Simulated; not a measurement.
# The substitutional impurity Fe_Al in AlN (F-43m) at charge 0

Wanted: the geometry of Fe_Al at charge 0 in AlN (F-43m), and the states that it brings. We take a cell of 54 host atoms with 1 Al taken out and 1 Fe put in.

Main program and level: unnamed code; plane-wave PAW DFT, r2SCAN; relaxation and single points of a defect supercell.

### Step 1. Set-up

The cell holds 54 atoms: 26 Al, 27 N and 1 Fe. Cell: a = 9.269 Å, b = 9.269 Å, c = 9.269 Å, α = 60.0°, β = 60.0°, γ = 60.0°. It derives from AlN (space group F-43m). Nearest the centre at fractional (0.333, 0.667, 0.667): Fe35 at 0.00 Å, N34 at 1.89 Å, N30 at 1.89 Å, N18 at 1.89 Å, N36 at 1.89 Å, Al23 at 3.09 Å, Al31 at 3.09 Å, Al5 at 3.09 Å.

As a file:

```xyz
54
Lattice="0.0000 6.5542 6.5542 6.5542 0.0000 6.5542 6.5542 6.5542 0.0000" Properties=species:S:1:pos:R:3 pbc="T T T"
Al    0.0000    0.0000    0.0000
N     1.0924    1.0924    1.0924
Al    2.1847    2.1847    0.0000
N     3.2771    3.2771    1.0924
Al    4.3695    4.3695    0.0000
N     5.4618    5.4618    1.0924
Al    2.1847    0.0000    2.1847
N     3.2771    1.0924    3.2771
Al    4.3695    2.1847    2.1847
N     5.4618    3.2771    3.2771
Al    6.5542    4.3695    2.1847
N     7.6466    5.4618    3.2771
Al    4.3695    0.0000    4.3695
N     5.4618    1.0924    5.4618
Al    6.5542    2.1847    4.3695
N     7.6466    3.2771    5.4618
Al    8.7389    4.3695    4.3695
N     9.8313    5.4618    5.4618
Al    0.0000    2.1847    2.1847
N     1.0924    3.2771    3.2771
Al    2.1847    4.3695    2.1847
N     3.2771    5.4618    3.2771
Al    4.3695    6.5542    2.1847
N     5.4618    7.6466    3.2771
Al    2.1847    2.1847    4.3695
N     3.2771    3.2771    5.4618
Al    4.3695    4.3695    4.3695
N     5.4618    5.4618    5.4618
Al    6.5542    6.5542    4.3695
N     7.6466    7.6466    5.4618
Al    4.3695    2.1847    6.5542
N     5.4618    3.2771    7.6466
Al    6.5542    4.3695    6.5542
N     7.6466    5.4618    7.6466
Fe    8.7389    6.5542    6.5542
N     9.8313    7.6466    7.6466
Al    0.0000    4.3695    4.3695
N     1.0924    5.4618    5.4618
Al    2.1847    6.5542    4.3695
N     3.2771    7.6466    5.4618
Al    4.3695    8.7389    4.3695
N     5.4618    9.8313    5.4618
Al    2.1847    4.3695    6.5542
N     3.2771    5.4618    7.6466
Al    4.3695    6.5542    6.5542
N     5.4618    7.6466    7.6466
Al    6.5542    8.7389    6.5542
N     7.6466    9.8313    7.6466
Al    4.3695    4.3695    8.7389
N     5.4618    5.4618    9.8313
Al    6.5542    6.5542    8.7389
N     7.6466    7.6466    9.8313
Al    8.7389    8.7389    8.7389
N     9.8313    9.8313    9.8313
```

The host's dielectric constants go in as inputs: 4.64 for the electrons alone, 8.51 with the ions, computed on the host (DFPT, PBEsol, on the r2SCAN cell), and a cell off the functional's own equilibrium shifts the ionic part.

The cell's shortest repeat is 9.3 Å.

The run is spin-polarised, with the moment locked to 3 μB.

### Step 2. Relaxation, r2SCAN

Random displacements of about 0.05 Å break the site symmetry at the start, so that the relaxation can reach a distorted minimum if there is one. Forces are taken at one point at (¼, ¼, ¼). The moment is locked at 3 μB to get this spin state; other moments, where tried, are runs of their own.

q0_M3.relax/input.yaml

```yaml
crystal:
  lattice:
    - [0.0, 6.55418986, 6.55418986]
    - [6.55418986, 0.0, 6.55418986]
    - [6.55418986, 6.55418986, 0.0]
  atoms:
    - { symbol: Al, position: [0.0, 0.0, 0.0] }
    - { symbol: "N", position: [0.08333333, 0.08333333, 0.08333333] }
    - { symbol: Al, position: [0.0, 0.0, 0.33333333] }
    - { symbol: "N", position: [0.08333333, 0.08333333, 0.41666667] }
    - { symbol: Al, position: [0.0, 0.0, 0.66666667] }
    - { symbol: "N", position: [0.08333333, 0.08333333, 0.75] }
    - { symbol: Al, position: [0.0, 0.33333333, 0.0] }
    - { symbol: "N", position: [0.08333333, 0.41666667, 0.08333333] }
    - { symbol: Al, position: [0.0, 0.33333333, 0.33333333] }
    - { symbol: "N", position: [0.08333333, 0.41666667, 0.41666667] }
    - { symbol: Al, position: [0.0, 0.33333333, 0.66666667] }
    - { symbol: "N", position: [0.08333333, 0.41666667, 0.75] }
    - { symbol: Al, position: [0.0, 0.66666667, 0.0] }
    - { symbol: "N", position: [0.08333333, 0.75, 0.08333333] }
    - { symbol: Al, position: [0.0, 0.66666667, 0.33333333] }
    - { symbol: "N", position: [0.08333333, 0.75, 0.41666667] }
    - { symbol: Al, position: [0.0, 0.66666667, 0.66666667] }
    - { symbol: "N", position: [0.08333333, 0.75, 0.75] }
    - { symbol: Al, position: [0.33333333, 0.0, 0.0] }
    - { symbol: "N", position: [0.41666667, 0.08333333, 0.08333333] }
    - { symbol: Al, position: [0.33333333, 0.0, 0.33333333] }
    - { symbol: "N", position: [0.41666667, 0.08333333, 0.41666667] }
    - { symbol: Al, position: [0.33333333, 0.0, 0.66666667] }
    - { symbol: "N", position: [0.41666667, 0.08333333, 0.75] }
    - { symbol: Al, position: [0.33333333, 0.33333333, 0.0] }
    - { symbol: "N", position: [0.41666667, 0.41666667, 0.08333333] }
    - { symbol: Al, position: [0.33333333, 0.33333333, 0.33333333] }
    - { symbol: "N", position: [0.41666667, 0.41666667, 0.41666667] }
    - { symbol: Al, position: [0.33333333, 0.33333333, 0.66666667] }
    - { symbol: "N", position: [0.41666667, 0.41666667, 0.75] }
    - { symbol: Al, position: [0.33333333, 0.66666667, 0.0] }
    - { symbol: "N", position: [0.41666667, 0.75, 0.08333333] }
    - { symbol: Al, position: [0.33333333, 0.66666667, 0.33333333] }
    - { symbol: "N", position: [0.41666667, 0.75, 0.41666667] }
    - { symbol: Fe, position: [0.33333333, 0.66666667, 0.66666667], spin: 3.0 }
    - { symbol: "N", position: [0.41666667, 0.75, 0.75] }
    - { symbol: Al, position: [0.66666667, 0.0, 0.0] }
    - { symbol: "N", position: [0.75, 0.08333333, 0.08333333] }
    - { symbol: Al, position: [0.66666667, 0.0, 0.33333333] }
    - { symbol: "N", position: [0.75, 0.08333333, 0.41666667] }
    - { symbol: Al, position: [0.66666667, 0.0, 0.66666667] }
    - { symbol: "N", position: [0.75, 0.08333333, 0.75] }
    - { symbol: Al, position: [0.66666667, 0.33333333, 0.0] }
    - { symbol: "N", position: [0.75, 0.41666667, 0.08333333] }
    - { symbol: Al, position: [0.66666667, 0.33333333, 0.33333333] }
    - { symbol: "N", position: [0.75, 0.41666667, 0.41666667] }
    - { symbol: Al, position: [0.66666667, 0.33333333, 0.66666667] }
    - { symbol: "N", position: [0.75, 0.41666667, 0.75] }
    - { symbol: Al, position: [0.66666667, 0.66666667, 0.0] }
    - { symbol: "N", position: [0.75, 0.75, 0.08333333] }
    - { symbol: Al, position: [0.66666667, 0.66666667, 0.33333333] }
    - { symbol: "N", position: [0.75, 0.75, 0.41666667] }
    - { symbol: Al, position: [0.66666667, 0.66666667, 0.66666667] }
    - { symbol: "N", position: [0.75, 0.75, 0.75] }
  host:
    repeats: [3, 3, 3]
    atoms:
      - { symbol: Al, position: [0.0, 0.0, 0.0] }
      - { symbol: "N", position: [0.25, 0.25, 0.25] }
basis:
  ecutwfc: 500
  xc_grid: 2
hamiltonian:
  xc: r2scan
  pseudopotentials: { kind: paw, paw: { folder: soft_1 } }
kpoints:
  mp_grid: { grid: [1, 1, 1], shift: [0.25, 0.25, 0.25] }
magnetization:
  spin_polarized: true
  initial_magnetization: 3
  spin_locking: { lock_magnetization: hard }
scf:
  occupations: { method: fixed }
  max_iter: 100
output:
  forces: true
  charged_corrections:
    epsilon: 4.64
    static_epsilon: 8.51
    defect_position: [0.333333, 0.666667, 0.666667]
relax:
  f_tol: 0.02
  max_steps: 80
  random_displacement: { amplitude: 0.05, seed: 7960 }
checkpoint:
  write: "../q0_M3.relax.run"
  compress: false
  write_wavefunctions: true
  write_every: 100000
```

Started as:

```bash
$ dft run input.yaml --threads 4 --pin off --max-ram 7536MiB --backend cpu --events-out ev --progress --plain --runs-dir out
```

Numbers of over 12 decimals in the logs are rounded to 6 here.

Output:

```text
[... repeated set-up lines and file paths are left out, and long positions are rounded to six places ...]
Warning: This run holds its total moment fixed (magnetization.spin_locking.lock_magnetization: hard) and mixes its density by anderson or broyden (scf.mixing.algorithm, typed or taken by auto). [...]
Engine: dft, aarch64-unknown-linux-gnu
Pseudopotentials: kind: paw
Pseudopotential: Al, paw, valence charge 3, recommended cutoff 500 eV (meta_gga), soft_1/Al.paw
Pseudopotential: N, paw, valence charge 5, recommended cutoff 500 eV (meta_gga), soft_1/N.paw
Pseudopotential: Fe, paw, valence charge 16, recommended cutoff 500 eV (meta_gga), soft_1/Fe.paw
Functional definition: r2SCAN
  parameter k0 = 0.174
  parameter k1 = 0.065
  parameter a1 = 4.9479
  exchange = r2scan_x(k0 = k0, k1 = k1, a1 = a1)
  correlation = r2scan_c
Crystal: 54 atoms, lattice volume = 563.102 Å³
Basis set: ecut = 500 eV, 14331 PW (Γ), exchange–correlation on 144×144×144 points (8 copies of the dense FFT grid, shifted against one another)
Bands: 170, of which v1, the nominal top of the filled ones, is band 115 counted from 1 (114 counted from 0)
Symmetry: 1 space group operations
k-points: 1
Non-local potential: Al, projectors of the file, l = 0: 2, l = 1: 2, l = 2: 1
Non-local potential: N, projectors of the file, l = 0: 2, l = 1: 2, l = 2: 1
Non-local potential: Fe, projectors of the file, l = 0: 3, l = 1: 2, l = 2: 3, l = 3: 1
PAW form: soft (Blöchl's): semilocal exchange-correlation on the pseudo side does not see the compensation charge
PAW frozen core: Al, regenerated for the run's functional (the file was generated under x = pbe(κ = 0.804, μ = 0.219515), c = pbe(β = 0.066725))
PAW frozen core: N, regenerated for the run's functional (the file was generated under x = pbe(κ = 0.804, μ = 0.219515), c = pbe(β = 0.066725))
PAW frozen core: Fe, regenerated for the run's functional (the file was generated under x = pbe(κ = 0.804, μ = 0.219515), c = pbe(β = 0.066725))
PAW one-centre angular grid: Al, 302 points (default); XC on 160 Gauss nodes
PAW one-centre angular grid: N, 302 points (default); XC on 160 Gauss nodes
PAW one-centre angular grid: Fe, 590 points (default); XC on 160 Gauss nodes
Initial density: superposition of atomic densities (chi_scale 0.1, normalization cell, long waves kept (reshape's long-wave potential 0.25 eV rms))
Starting moments: Σ|m| = 3 μB on 1 of 54 sites
Initial wavefunctions: pseudopotential atomic-orbital guess
Functional: x = r2scan, c = r2scan; τ floored in thin density (d = 2e-4 eV/Å³)
SCF iter   1: F=—  HF=-29035.079728 eV  |F-HF|=—  |Δ(HF+E_count)|=         —  Δρ=8.38e-2 (↑7.08e-2 ↓8.38e-2)  dr2=1.62e2  dr2_τ=3.48e0  dr2_m=1.36e0  M=3.000 μB ∫|m|=3.247 μB  β_m=1.20  ethr=3.10e-3  ⟨swp⟩=5.0  Hψ=1078  notcnv=0  defer=104
preconditioner: auto → Resta (q_TF=auto, 2.348 Å⁻¹)  ε∞=3.5  [insulator: Δε(μ)=0.053 eV  Ē_g=14.701 eV  n_scr=136 (ndim 8)  ℏωp=23.3 eV  f_vac=0.000  ε∞_Penn≈3.5]
spin=Collinear: Resta preconditioning applied to the charge; magnetization (m = ρ↑ − ρ↓) channel mixes plain (no charge-response kernel on spin).
SCF iter   2: F=—  HF=-29009.588367 eV  |F-HF|=—  |Δ(HF+E_count)|=    2.55e1  Δρ=5.11e-2 (↑3.98e-2 ↓5.11e-2)  dr2=4.80e1  dr2_τ=3.45e-1  dr2_m=8.62e-1  M=3.000 μB ∫|m|=3.250 μB  β_m=1.20  ethr=3.10e-3  ⟨swp⟩=4.0  Hψ=613  notcnv=0  defer=106  κ⁻¹=1.0e0(r=1)
SCF iter   3: F=—  HF=-29004.300305 eV  |F-HF|=—  |Δ(HF+E_count)|=    5.29e0  Δρ=2.48e-2 (↑2.48e-2 ↓2.47e-2)  dr2=1.49e1  dr2_τ=1.34e-1  dr2_m=4.05e-2  M=3.000 μB ∫|m|=3.313 μB  β_m=1.20  ethr=3.10e-3  ⟨swp⟩=3.0  Hψ=598  notcnv=0  defer=105  κ⁻¹=1.4e-1(r=2)
SCF iter   4: F=—  HF=-29004.077611 eV  |F-HF|=—  |Δ(HF+E_count)|=   2.23e-1  Δρ=1.56e-2 (↑1.47e-2 ↓1.56e-2)  dr2=2.72e0  dr2_τ=3.71e-2  dr2_m=6.02e-2  M=3.000 μB ∫|m|=3.372 μB  β_m=1.20  ethr=3.10e-3  ⟨swp⟩=2.0  Hψ=551  notcnv=0  defer=102  κ⁻¹=7.9e-3(r=3)
SCF iter   5: F=—  HF=-29004.606638 eV  |F-HF|=—  |Δ(HF+E_count)|=   5.29e-1  Δρ=9.74e-3 (↑8.64e-3 ↓9.74e-3)  dr2=9.41e-1  dr2_τ=1.31e-2  dr2_m=2.04e-2  M=3.000 μB ∫|m|=3.340 μB  β_m=1.20  ethr=1.19e-3  ⟨swp⟩=2.0  Hψ=589  notcnv=0  defer=107  κ⁻¹=2.7e-3(r=4)
SCF iter   6: F=—  HF=-29004.676562 eV  |F-HF|=—  |Δ(HF+E_count)|=   6.99e-2  Δρ=3.65e-3 (↑3.19e-3 ↓3.65e-3)  dr2=1.10e-1  dr2_τ=2.28e-3  dr2_m=2.81e-3  M=3.000 μB ∫|m|=3.337 μB  β_m=1.20  ethr=4.11e-4  ⟨swp⟩=2.0  Hψ=474  notcnv=0  defer=106  κ⁻¹=5.1e-4(r=5)
SCF iter   7: F=—  HF=-29004.723311 eV  |F-HF|=—  |Δ(HF+E_count)|=   4.67e-2  Δρ=1.83e-3 (↑1.83e-3 ↓1.49e-3)  dr2=2.24e-2  dr2_τ=6.52e-4  dr2_m=9.51e-4  M=3.000 μB ∫|m|=3.342 μB  β_m=1.20  ethr=4.80e-5  ⟨swp⟩=2.0  Hψ=589  notcnv=0  defer=107  κ⁻¹=1.3e-4(r=6)
SCF iter   8: F=—  HF=-29004.752559 eV  |F-HF|=—  |Δ(HF+E_count)|=   2.92e-2  Δρ=7.03e-4 (↑6.03e-4 ↓7.03e-4)  dr2=3.03e-3  dr2_τ=7.51e-5  dr2_m=5.59e-4  M=3.000 μB ∫|m|=3.349 μB  β_m=1.20  ethr=9.80e-6  ⟨swp⟩=3.0  Hψ=474  notcnv=0  defer=107  κ⁻¹=2.0e-5(r=7)
SCF iter   9: F=—  HF=-29004.756106 eV  |F-HF|=—  |Δ(HF+E_count)|=   3.55e-3  Δρ=6.16e-4 (↑4.65e-4 ↓6.16e-4)  dr2=1.85e-3  dr2_τ=4.57e-5  dr2_m=3.77e-4  M=3.000 μB ∫|m|=3.352 μB  β_m=1.20  ethr=1.32e-6  ⟨swp⟩=2.5  Hψ=472  notcnv=0  defer=107  κ⁻¹=2.2e-6(r=8)
[...]
relax step  11: F+E_penalty+E_count = -29006.32134997 eV  Δ(F+E_penalty+E_count) = -6.413e-4 eV  max|allowed force component| = 5.083e-2 eV/Å  Δτ_max = 0.0025 Å  (9 SCF iters, dr2 threshold 9.55e-7 eV, accepted)
relax step  12: F+E_penalty+E_count = -29006.32170959 eV  Δ(F+E_penalty+E_count) = -3.596e-4 eV  max|allowed force component| = 4.844e-2 eV/Å  Δτ_max = 0.0018 Å  (7 SCF iters, dr2 threshold 1.50e-6 eV, accepted)
relax step  13: F+E_penalty+E_count = -29006.32220947 eV  Δ(F+E_penalty+E_count) = -4.999e-4 eV  max|allowed force component| = 1.369e-2 eV/Å  Δτ_max = 0.0059 Å  (10 SCF iters, dr2 threshold 1.36e-6 eV, accepted)
relax step  14: F+E_penalty+E_count = -29006.32221470 eV  Δ(F+E_penalty+E_count) = -5.233e-6 eV  max|allowed force component| = 1.539e-2 eV/Å  Δτ_max = 0.0000 Å  (7 SCF iters, accepted)
[...]
relax step  15: F+E_penalty+E_count = -29006.32231856 eV  Δ(F+E_penalty+E_count) = -1.039e-4 eV  max|allowed force component| = 6.182e-3 eV/Å  Δτ_max = 0.0030 Å  (13 SCF iters, accepted)
NSCF: frozen V_eff on 1 k-points
the band table was solved once a step of the walk had ended and its energy, with any forces and stress, was formed, with the checks that follow a solve (1883 applications of the Hamiltonian). They found nothing against the state; [...]
iter 1 solved again at ethr=1.23e-11 eV; its pass at ethr=3.10e-3 eV (dr2=2.83e-8 eV) is discarded
SCF iter   1: F=—  HF=-29006.322318 eV  |F-HF|=—  |Δ(HF+E_count)|=         —  Δρ=2.94e-6 (↑1.73e-6 ↓2.94e-6)  dr2=2.82e-8  dr2_τ=4.90e-10  dr2_m=2.87e-9  M=3.000 μB ∫|m|=3.518 μB  β_m=1.20  ethr=1.23e-11  ⟨swp⟩=1.0  Hψ=948  notcnv=0
SCF iter   2: F=-29006.322319 eV  HF=-29006.322318 eV  |F-HF|=1.05e-7  |Δ(HF+E_count)|=   5.13e-8  Δρ=2.83e-6 (↑1.61e-6 ↓2.83e-6)  dr2=2.52e-8  dr2_τ=4.30e-10  dr2_m=3.01e-9  M=3.000 μB ∫|m|=3.518 μB  ethr=1.23e-11  ⟨swp⟩=3.0  Hψ=804  notcnv=0
SCF 16 converged in 2 iterations: F = -29006.322319 eV  dr2 = 2.52e-8
NSCF: frozen V_eff on 1 k-points
the band table was solved once a step of the walk had ended and its energy, with any forces and stress, was formed, with the checks that follow a solve (1320 applications of the Hamiltonian). They found nothing against the state; [...]
SCF converged after 2 iterations
Stability not checked: this state was not tested for a lower state beside it, because the mixer in use, unlike msr1, does not test its closes by its own steps (another_mixer; see scf.mixing.algorithm and scf.lower_state_search)
Magnetization: 3.0000 μB (116.0000 up, 113.0000 down)
Absolute magnetization: 3.5402 μB (∫|ρ↑−ρ↓|, with the PAW one-centre terms)
Spin contamination: 0.6257 ħ² per cell (⟨S²⟩ above its minimum at these occupations)
Per-site moments (μB) at R_I (Å): [(6.214062956032314e-5, 0.779650), (2.4353357060745746e-5, 0.779681), (6.621788697065783e-5, 0.779481), [... 51 left out ...]
Free energy (F): -29006.322319 eV
Harris-Foulkes:  -29006.322318 eV  (|F-HF|=1.05e-7)
Internal energy: -29006.322319 eV  (E = F + TS)
E sigma→0 (E₀):  -29006.322319 eV
Fermi energy:    8.629745 (↑ 8.163622, ↓ 8.629745) eV
--- Per-component energies (eV) ---
  E_band       = -63.633789
  E_kinetic    = 4563.509158
  E_local      = -9754.483977  (includes V_loc(G=0)·N_el)
  E_nonlocal   = 1461.288100
  E_hartree    = 3897.060002
  E_xc         = -2666.525107
  E_vxc        = -3301.658626  (∫ρ·V_xc dr)
  E_paw        = -17253.026412  (= ΣΔE_a)
  E_vpaw       = -1005.422765  (= ΣTr[D̂ρ^β])
  E_aug_tail   = -0.001310  (compensation charges beyond the density's cutoff)
  E_vtau       = 179.017076  (kinetic-family band-sum trace: ∫τ·v_τ [+ j·A + Jᵃ·Aᵃ] dr)
  E_ewald      = -9251.492238
  E_core_change = -2.650534  (= ΣΔE_core)
  E_smearing   = -0.000000  (= −TS)
  E_closure    = -0.000000  (closes the sum)
  Σ components = -29006.322319   (vs F -29006.322319, Δ=0.00e0)
--- Forces (eV/Å), atoms counted from 1 ---
  atom   1  Al    -0.00116529    -0.00190171     0.00064836
  atom   2  N      0.00054877    -0.00105351    -0.00014313
  [... 2 atoms left out ...]
  atom   5  Al     0.00011406     0.00329336     0.00043756
  [... 7 atoms left out ...]
  atom  13  Al    -0.00003876    -0.00283969     0.00347868
  [... 4 atoms left out ...]
  atom  18  N     -0.00281698     0.00334299    -0.00366927
  [... 4 atoms left out ...]
  atom  23  Al     0.00342868    -0.00035417    -0.00080063
  [... 6 atoms left out ...]
  atom  30  N      0.00347085    -0.00099837    -0.00556666
  atom  31  Al    -0.00000652    -0.00288782     0.00143567
  [... 2 atoms left out ...]
  atom  34  N      0.00018027    -0.00330157     0.00327067
  atom  35  Fe     0.00599959     0.00101251     0.00339496
  atom  36  N     -0.00076975    -0.00173191    -0.00385947
  [... 16 atoms left out ...]
  atom  53  Al     0.00077302     0.00180961     0.00019155
  [... 1 atom left out ...]
  max |Σ_I F_I| component: 1.15e-2 eV/Å
--- Band table (eV) ---
  k-point 0 ↑: bands = ["-84.0936", "-49.6425", "-48.3734", "-48.3472", [... 162 left out ...] "18.0593", "18.0802", "18.3821", "18.8909"]
  k-point 0 ↓: bands = ["-80.1456", "-45.3790", "-44.8597", "-44.5072", [... 162 left out ...] "18.1175", "18.1323", "18.5044", "18.9301"]
--- Relaxed structure (15 steps of the walk, 14 accepted, 0 SCFs on fresh bases) ---
  F+E_penalty+E_count = -29006.32231856 eV   max|allowed force component| = 6.182e-3 eV/Å
  atoms:
    - { symbol: Al, position: [6.531754845029103e-5, 0.000511, -0.000117] }
    - { symbol: N, position: [0.083528, 0.083987, 0.083587] }
    [... 2 atoms left out ...]
    - { symbol: Al, position: [-0.001103, 0.002472, 0.666362] }
    [... 7 atoms left out ...]
    - { symbol: Al, position: [-0.000303, 0.666918, 0.001224] }
    [... 4 atoms left out ...]
    - { symbol: N, position: [0.074395, 0.754501, 0.751460] }
    [... 4 atoms left out ...]
    - { symbol: Al, position: [0.333109, 0.001030, 0.666996] }
    [... 6 atoms left out ...]
    - { symbol: N, position: [0.421026, 0.409511, 0.750013] }
    - { symbol: Al, position: [0.333796, 0.667029, 0.000124] }
    [... 2 atoms left out ...]
    - { symbol: N, position: [0.418821, 0.751167, 0.411845] }
    - { symbol: Fe, position: [0.329522, 0.670323, 0.666895] }
    - { symbol: N, position: [0.420381, 0.753811, 0.752354] }
    [... 16 atoms left out ...]
    - { symbol: Al, position: [0.667299, 0.666347, 0.667150] }
    [... 1 atom left out ...]
```

It took 7.1 min on 4 threads of Arm Neoverse V2, shared host; peak memory 1.9 GiB; 28 min of CPU time.

Step by step:

```csv
step,energy less that of the first step (eV),largest force component (eV/Å)
1,0.0000,1.6320
2,-1.0339,0.9987
3,-1.4737,0.1954
4,-1.4815,0.0410
5,-1.4820,0.0250
6,-1.4822,0.0404
7,-1.4476,0.3115
8,-1.4842,0.1830
9,-1.4895,0.0848
10,-1.4907,0.0667
11,-1.4914,0.0508
12,-1.4917,0.0484
13,-1.4922,0.0137
14,-1.4922,0.0154
15,-1.4923,0.0062
```

Relaxation step 7 was tried and not accepted.

The atoms that moved most (Å, from the sites as typed, ahead of the random displacement, the mean shift of all atoms taken out):

```csv
atom,dx,dy,dz,length
N36,0.037,0.038,0.045,0.070
N18,0.036,-0.050,-0.033,0.070
N30,-0.050,0.027,-0.022,0.061
N34,-0.027,-0.019,0.018,0.037
Fe35,0.022,-0.025,-0.005,0.034
Al51,-0.008,0.020,-0.002,0.022
Al33,-0.011,-0.006,-0.017,0.021
Al17,-0.007,-0.012,-0.011,0.018
```

The largest force component ends at 0.0062 eV/Å, within the tolerance of 0.02 eV/Å. The energy fell by 1.49 eV, counted from the randomly displaced start.

Neighbours of Fe35 at the end:

```csv
atom,distance (Å)
N34,1.931
N18,1.931
N36,1.967
N30,1.974
Al5,3.072
Al13,3.078
Al21,3.082
Al23,3.083
Al17,3.085
Al31,3.093
Al25,3.097
Al33,3.101
Al29,3.111
Al53,3.114
Al51,3.114
Al47,3.130
```

[end of part 1 of 2]

[Logs are printed without paths, hosts, clocks, repeated set-up lines and the standing remarks that a program may print on its own settings, such as how far it seeks lower states.]

[Hosts, paths, dates, database ids (printed as entryN), source tags and the programs' standing remarks are cut or masked in the printed files.]

[A defect's name tells the site on which it was built; relaxed atoms can leave that site.]

[For some hosts the program warned that the k-mesh of the response run may be too coarse for force constants and the static dielectric constant; such warnings are not shown here.]
